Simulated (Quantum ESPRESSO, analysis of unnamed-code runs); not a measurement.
Computed results, one entry a study.

## BaWO4 (I4_1/a):H_i (+1), modes by finite differences (Quantum ESPRESSO)

The cell holds 49 atoms: 8 Ba, 8 W, 32 O and 1 H. Its edges and angles: a = 7.943 Å, b = 7.943 Å, c = 12.576 Å, α = 90.0°, β = 90.0°, γ = 90.0°. It derives from BaWO4. Nearest the centre at fractional (0.332, 0.473, 0.628): O30 at 0.87 Å, H49 at 1.14 Å, Ba8 at 2.16 Å, O37 at 2.26 Å, O33 at 2.58 Å, Ba1 at 2.68 Å, W10 at 2.72 Å, O43 at 2.99 Å. The cell carries charge +1.

| Item | Value |
| --- | --- |
| method | Quantum ESPRESSO plane-wave DFT, PBEsol, GBRV 1.5 PBEsol potentials; relaxation of all atoms of a defect supercell at fixed charge in a uniform background (and 2 further levels or steps) |
| program | Quantum ESPRESSO 7.5 and analysis of the unnamed code runs 0.2.0 |
| settings of one run | cutoff 612.256 eV, 200 bands, valence Ba: 10.0, W: 14.0, H: 1.0, O: 6.0 e, potential kinds Ba: us, W: us, H: us, O: us |
| cost | 25 runs, 86 min in all on 4 MPI ranks of Arm Neoverse V1, shared host (the runs of this entry) |
| notes | The cell carries charge +1 in a uniform background. The program’s warnings: negative rho. Limits: harmonic modes at zero temperature, one cell at the zone centre, and PBEsol’s own bond lengths, which move frequencies by a few per cent; hydrogen in a bridge or a short hydrogen bond is strongly anharmonic, and modes on the outer displaced atoms depend on the cut. |
| atoms displaced | 4 |
| highest modes | 1755, 1271, 1061, 751 cm⁻¹ |
| highest mode lies on | H49, share 0.90 |

The highest mode lies at 1755 cm⁻¹, with a share of 0.90 on H49. In the relaxed cell the nearest neighbours of H49 are O30 at 1.10 Å, O37 at 1.37 Å and W14 at 2.38 Å.

[Hosts, paths, dates, database ids (printed as entryN), source tags and the programs' standing remarks are cut or masked in the printed files.]
